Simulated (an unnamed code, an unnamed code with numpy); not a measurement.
# ZnCdSe2: photoexcited carriers and the lattice, part 2 of 2

Aim: how do the phonons, stress and gap of ZnCdSe2 respond when electrons are lifted over the gap? The cell was relaxed beforehand at this level; its volume lies 2.3 % under that of the starting entry.

unnamed code; DFT PBEsol, scalar-relativistic, plane waves, PAW.

So far, gap on the ground-state mesh (eV): step 2 (tight relaxation) 0.727. The relaxed cell has a = 4.121, c = 5.912 Å (conventional setting).

### Step 6. Phonons, excited electrons 0.08 e/cell

Input file input.yaml:

```yaml
crystal:
  lattice:
    - [4.1205861196, 0.0, 0.0]
    - [0.0, 4.1205861196, 0.0]
    - [0.0, 0.0, 5.9122473938]
  atoms:
    - { symbol: Zn, position: [0.5, 0.5, 0.5] }
    - { symbol: Cd, position: [0.0, 0.0, 0.0] }
    - { symbol: Se, position: [0.0, 0.5, 0.7267394549] }
    - { symbol: Se, position: [0.5, 0.0, 0.2732605451] }
kpoints:
  mp_grid: { grid: [8, 8, 6] }
hamiltonian:
  xc: pbesol
scf:
  occupations: { method: fermi_dirac, width: 0.05, conduction_electrons: 0.08 }
  n_extra_bands: 10
output:
  eigenvalues: true
phonons:
  method: fd
  supercell: [1, 1, 1]
```

Started as:

```
$ dft run input.yaml --threads 4 --pin off --max-ram 8192MiB --backend cpu --events-out ev --progress --plain --runs-dir out
```

Numbers of over 12 decimals in the logs are rounded to 6 here.

The program printed:

```text
[...]
Crystal: 4 atoms, lattice volume = 100.385 Å³
Basis set: ecut = 420 eV, 1939 PW (Γ), exchange–correlation on 60×60×80 points (8 copies of the dense FFT grid, shifted against one another)
Bands: 43, of which v1, the nominal top of the filled ones, is band 32 counted from 1 (31 counted from 0)
Symmetry: 8 space group operations
k-points: 60 of 384 (time reversal used)
[...]
k-point 2: bands = [... 28 lower, 5.5121, 5.5121, 6.6503, 6.6503, 9.8889, 10.6263, 10.9733, 12.0162, ... 7 higher]
  k-point 59: bands = [... 28 lower, 4.5424, 4.7267, 4.7267, 4.7514, 12.3019, 12.4237, 12.4237, 12.6382, ... 7 higher]
[...]
ASR residual: 6.405e-4 → 0.000e0 eV/Å²; symmetrization residual: 3.621e-4 eV/Å²
  largest component of a force at the reference: 1.4e-2 eV/Å
  ASR residual per site (eV/Å²): 1.37e-4 3.29e-4 6.40e-4 6.40e-4
[...]
[key lines of the parts left out:]
SCF converged after 10 iterations
Free energy (F): -22315.671684 eV
Fermi energy:    8.201478 (holes 7.084147, electrons 9.318809) eV
```

Run time: 80 s. Hardware: 4 threads of Arm Neoverse V1, shared host; peak memory 0.92 GiB.

### Step 7. Self-consistent run, excited carriers

input.yaml, the sections that differ from step 6:

```yaml
scf:
  occupations: { method: fermi_dirac, width: 0.05, conduction_electrons: 0.24 }
  n_extra_bands: 10
output:
  forces: true
  stress: true
  eigenvalues: true
  populations: true
# crystal, kpoints, hamiltonian: as in step 6
# phonons: removed
```

The program printed:

```text
[...]
Crystal: 4 atoms, lattice volume = 100.385 Å³
Basis set: ecut = 420 eV, 1939 PW (Γ), exchange–correlation on 60×60×80 points (8 copies of the dense FFT grid, shifted against one another)
Bands: 43, of which v1, the nominal top of the filled ones, is band 32 counted from 1 (31 counted from 0)
Symmetry: 8 space group operations
[...]
k-points: 60 of 384 (time reversal used)
[...]
k-point 2: bands = [... 28 lower, 5.4795, 5.4795, 6.6098, 6.6098, 9.8623, 10.6160, 10.9521, 12.0008, ... 7 higher]
  k-point 59: bands = [... 28 lower, 4.5022, 4.6958, 4.6958, 4.7302, 12.2688, 12.4019, 12.4019, 12.6225, ... 7 higher]
--- Löwdin populations: 4 sites ---
  site symbol       q [e]
     0     Zn     10.8175
     1     Cd     18.8282
     2     Se     16.9706
     3     Se     16.9706
  spilling = 0.006454 (of n_electrons = 64.000000)
[key lines of the parts left out:]
SCF converged after 8 iterations
Free energy (F): -22315.260251 eV
Fermi energy:    8.277114 (holes 6.887788, electrons 9.666440) eV
P = ⅓ Tr σ = 1.0326 GPa (10.326 kbar)
```

Wall time 9.7 s (4 threads); peak memory 0.51 GiB.

### Step 8. Phonons, excited electrons 0.24 e/cell

input.yaml, as its differences from that of step 7:

```diff
@@ -18,5 +18,5 @@
 output:
-  forces: true
-  stress: true
   eigenvalues: true
-  populations: true
+phonons:
+  method: fd
+  supercell: [1, 1, 1]
```

The program printed:

```text
[...]
Crystal: 4 atoms, lattice volume = 100.385 Å³
Basis set: ecut = 420 eV, 1939 PW (Γ), exchange–correlation on 60×60×80 points (8 copies of the dense FFT grid, shifted against one another)
Bands: 43, of which v1, the nominal top of the filled ones, is band 32 counted from 1 (31 counted from 0)
Symmetry: 8 space group operations
k-points: 60 of 384 (time reversal used)
[...]
k-point 2: bands = [... 28 lower, 5.4796, 5.4796, 6.6099, 6.6099, 9.8624, 10.6160, 10.9522, 12.0009, ... 7 higher]
  k-point 59: bands = [... 28 lower, 4.5023, 4.6959, 4.6959, 4.7303, 12.2689, 12.4020, 12.4020, 12.6226, ... 7 higher]
[...]
ASR residual: 2.638e-4 → 0.000e0 eV/Å²; symmetrization residual: 2.456e-4 eV/Å²
  largest component of a force at the reference: 3.6e-2 eV/Å
  ASR residual per site (eV/Å²): 1.51e-4 2.64e-4 2.14e-4 2.14e-4
[...]
[key lines of the parts left out:]
SCF converged after 11 iterations
Free energy (F): -22315.260251 eV
Fermi energy:    8.277235 (holes 6.887926, electrons 9.666544) eV
```

Elapsed: 84 s, on 4 threads; peak memory 0.92 GiB.

### Step 9. Self-consistent run, excited carriers

input.yaml, the sections that differ from step 8:

```yaml
scf:
  occupations: { method: fermi_dirac, width: 0.05, conduction_electrons: 0.6 }
  n_extra_bands: 10
output:
  forces: true
  stress: true
  eigenvalues: true
  populations: true
# crystal, kpoints, hamiltonian: as in step 8
# phonons: removed
```

The program printed:

```text
[...]
Crystal: 4 atoms, lattice volume = 100.385 Å³
Basis set: ecut = 420 eV, 1939 PW (Γ), exchange–correlation on 60×60×80 points (8 copies of the dense FFT grid, shifted against one another)
Bands: 43, of which v1, the nominal top of the filled ones, is band 32 counted from 1 (31 counted from 0)
Symmetry: 8 space group operations
[...]
k-points: 60 of 384 (time reversal used)
[...]
k-point 2: bands = [... 28 lower, 5.4095, 5.4095, 6.5223, 6.5223, 9.8097, 10.5962, 10.9086, 11.9702, ... 7 higher]
  k-point 59: bands = [... 28 lower, 4.4157, 4.6341, 4.6341, 4.6844, 12.1999, 12.3598, 12.3598, 12.5882, ... 7 higher]
--- Löwdin populations: 4 sites ---
  site symbol       q [e]
     0     Zn     10.8852
     1     Cd     18.9025
     2     Se     16.8831
     3     Se     16.8831
  spilling = 0.006970 (of n_electrons = 64.000000)
[key lines of the parts left out:]
SCF converged after 11 iterations
Free energy (F): -22314.107319 eV
Fermi energy:    8.319867 (holes 6.568260, electrons 10.071475) eV
P = ⅓ Tr σ = 2.7937 GPa (27.937 kbar)
```

It took 11 s on 4 threads; peak memory 0.51 GiB; 42 s of CPU time.

The largest force, 0.17 eV/Å, shows that the atoms would still move at this level, mesh and basis.

### Step 10. Phonons, excited electrons 0.6 e/cell

input.yaml, as its differences from that of step 9:

```diff
@@ -18,5 +18,5 @@
 output:
-  forces: true
-  stress: true
   eigenvalues: true
-  populations: true
+phonons:
+  method: fd
+  supercell: [1, 1, 1]
```

The program printed:

```text
[...]
Crystal: 4 atoms, lattice volume = 100.385 Å³
Basis set: ecut = 420 eV, 1939 PW (Γ), exchange–correlation on 60×60×80 points (8 copies of the dense FFT grid, shifted against one another)
Bands: 43, of which v1, the nominal top of the filled ones, is band 32 counted from 1 (31 counted from 0)
Symmetry: 8 space group operations
k-points: 60 of 384 (time reversal used)
[...]
k-point 2: bands = [... 28 lower, 5.4096, 5.4096, 6.5223, 6.5223, 9.8098, 10.5963, 10.9086, 11.9703, ... 7 higher]
  k-point 59: bands = [... 28 lower, 4.4158, 4.6342, 4.6342, 4.6844, 12.1999, 12.3598, 12.3598, 12.5882, ... 7 higher]
[...]
ASR residual: 3.083e-4 → 0.000e0 eV/Å²; symmetrization residual: 2.239e-4 eV/Å²
  largest component of a force at the reference: 1.7e-1 eV/Å
  ASR residual per site (eV/Å²): 1.04e-4 3.08e-4 1.76e-4 1.76e-4
[...]
[key lines of the parts left out:]
SCF converged after 14 iterations
Free energy (F): -22314.107319 eV
Fermi energy:    8.319909 (holes 6.568307, electrons 10.071510) eV
```

The job ended after 91 s (4 threads; peak memory 0.92 GiB).

### Step 11. The series

This step: DFT PBEsol, scalar-relativistic, plane waves, PAW (unnamed code with numpy post-processing).

At the cell of the ground state; adiabatic phonons, no LO-TO term. Series, by row:

```tsv
x electrons a cell held in the conduction bands (e/cell)	carriers (cm^-3)	pressure change (GPa)	gap between the band sets (eV)	Fermi level - valence top (eV)	largest force component (eV/Å)	highest Γ mode (cm⁻¹)	lowest optical Γ mode (cm⁻¹)	lowest mode off Γ (cm⁻¹)
0	0	0	0.7274	-	1.00e-4	201.9	51.8	-
0.08	7.97e20	0.369	0.739	-	0.0136	202	51.8	-
0.24	2.39e21	1.034	0.7638	-	0.0361	201.1	49.8	-
0.6	5.98e21	2.795	0.8208	-	0.1674	197	41.1	-
```

The frequency by x electrons a cell held in the conduction bands:

```tsv
x electrons a cell held in the conduction bands (e/cell)	highest Γ mode (cm⁻¹)	lowest optical Γ mode (cm⁻¹)
0.000	202	51.8
0.080	202	51.8
0.240	201	49.8
0.600	197	41.1
```

### Step 12. What came out

```json
{"x electrons a cell held in the conduction bands (e/cell), first and last": "0 and 0.6", "carriers (cm^-3), first and last": "0 and 5.98e21", "pressure change (GPa), first and last": "0 and 2.795", "gap between the band sets (eV), first and last": "0.7274 and 0.8208", "largest force component (eV/Å), first and last": "1.00e-4 and 0.1674", "highest Γ mode (cm⁻¹), first and last": "201.9 and 197", "lowest optical Γ mode (cm⁻¹), first and last": "51.8 and 41.1"}
```

With 0.6 excited electrons a cell the highest zone-centre frequency falls by 2.4 %. The highest zone-centre frequency goes from 202 to 197 cm⁻¹ at the last point. At the last point the carriers raise the mean pressure on the clamped cell by 2.8 GPa. Frequencies are ranked by size, not followed by pattern, so where modes cross a single mode can soften far more than these figures show. In the members of the series only the zone centre was solved for the phonons. The ions stay at their ground-state places. The gap column is the Kohn–Sham value and leaves out the change in screened exchange among the carriers. Electrons and holes keep separate Fermi levels, as after a light pulse and before recombination. Spin–orbit coupling is left out, which can shift and split bands of the heavier elements.

[Launcher and loader lines and one remark on files are left out of these logs.]

[Logs are printed without paths, hosts, clocks, repeated set-up lines and the standing remarks that a program may print on its own settings, such as how far it seeks lower states.]

[Hosts, paths, dates, database ids (printed as entryN), source tags and the programs' standing remarks are cut or masked in the printed files.]
